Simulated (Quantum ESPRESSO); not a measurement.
## Calcium: vibrational entropy S against temperature, fitted and tested on a withheld row

System: Calcium, 1 Ca in the cell, space group Fm-3m. Cell as run: a = 3.774, b = 3.774, c = 3.774 Å, angles 60.0, 60.0, 60.0°, 1 atoms. From the study “Calcium (Fm-3m): phonons and their coupling to the electrons”.

Method: DFT LDA, scalar-relativistic, plane waves, PseudoDojo norm-conserving pseudopotentials (Quantum ESPRESSO 7.5). Settings shared by all rows: cutoff 72 Ry, 12×12×12 k-mesh, Marzari-Vanderbilt occupations, smearing width 0.02 Ry, 4×4×4 q-mesh, acoustic sum rule “crystal”, DOS mesh 15×15×15. These are harmonic frequencies at zero temperature: anharmonic shifts and linewidths and thermal expansion are left out.

Harmonic thermodynamic functions per atom, summed over the density of states scaled to three modes an atom; melting is ignored.

Computed values, one withheld:

| temperature (K) | vibrational entropy S (J/mol-atom/K) |
| --- | --- |
| 0 | 0.00 |
| 50 | 5.18 |
| 100 | 15.93 |
| 200 | 31.04 |
| 300 | 40.72 |
| 400 | ? |
| 500 | 53.24 |
| 600 | 57.74 |
| 700 | 61.56 |
| 800 | 64.88 |
| 900 | 67.81 |
| 1000 | 70.43 |

What vibrational entropy S should the row at temperature = 400 K hold? Fit a suitable law to the other rows.

**Law.** At high temperature the harmonic entropy is S = 3R [ln(T/θ₀) + 1] + b/T², with kθ₀ the geometric mean of ħω, so S − 3R ln T is a straight line in 1/T² (3R = 24.943 J/(mol K), T in K). Only rows from 300 K up are used. In symbols, S − 3R ln T = c0 + c1 (10⁴/T²), with vibrational entropy S in J/mol-atom/K.

**Fit.** Least squares on 7 rows: the means are 0.0338953 for 10⁴/T² and -101.798 for S − 3R ln T; the sums about the means are Sxx = 0.00758787 and Sxy = 0.0242671. So c1 = Sxy/Sxx = 3.1981 and c0 = -101.798 − c1 × 0.0338953 = -101.907.

| temperature (K) | 10⁴/T² | S − 3R ln T | computed | fit | computed − fit |
| --- | --- | --- | --- | --- | --- |
| 300 | 0.11111 | -101.5517 | 40.72 | 40.720 | 0.000 |
| 500 | 0.04 | -101.7735 | 53.24 | 53.234 | 0.006 |
| 600 | 0.027778 | -101.8212 | 57.74 | 57.743 | -0.003 |
| 700 | 0.020408 | -101.8462 | 61.56 | 61.564 | -0.004 |
| 800 | 0.015625 | -101.8569 | 64.88 | 64.880 | 0.000 |
| 900 | 0.012346 | -101.8649 | 67.81 | 67.807 | 0.003 |
| 1000 | 0.01 | -101.8729 | 70.43 | 70.428 | 0.002 |

The intercept is 3R (1 − ln θ₀), so θ₀ = exp(1 − c0/3R) = 162 K, or 112 cm⁻¹.

**Prediction.** At temperature = 400 K, 10⁴/T² = 0.0625, the fit gives S − 3R ln T = -101.7071, so the law predicts 47.740 J/mol-atom/K. The computed value is 47.74 J/mol-atom/K, within one unit of its last digit of the prediction. The row lies between fitted rows, so this is an interpolation.

Wall times in the study that this comes from, which may hold more runs than are used here (LDA, Ca, 1 atom, k-mesh 12×12×12, cutoff 72 Ry, q-mesh 4×4×4), on shared hosts:

| program | run | hardware | wall time |
| --- | --- | --- | --- |
| Quantum ESPRESSO's ph.x | phonons by linear response | 4 MPI ranks of AMD EPYC 7R43 (Zen 3) | 28 min |
| Quantum ESPRESSO's matdyn.x | phonon density of states, Eliashberg function | 1 thread of AMD EPYC 7R43 (Zen 3) | 16 s |

Each time is that of one step. Some steps read the files of earlier runs, which need not all be listed here.

[Hosts, paths, dates, database ids (printed as entryN), source tags and the programs' standing remarks are cut or masked in the printed files.]
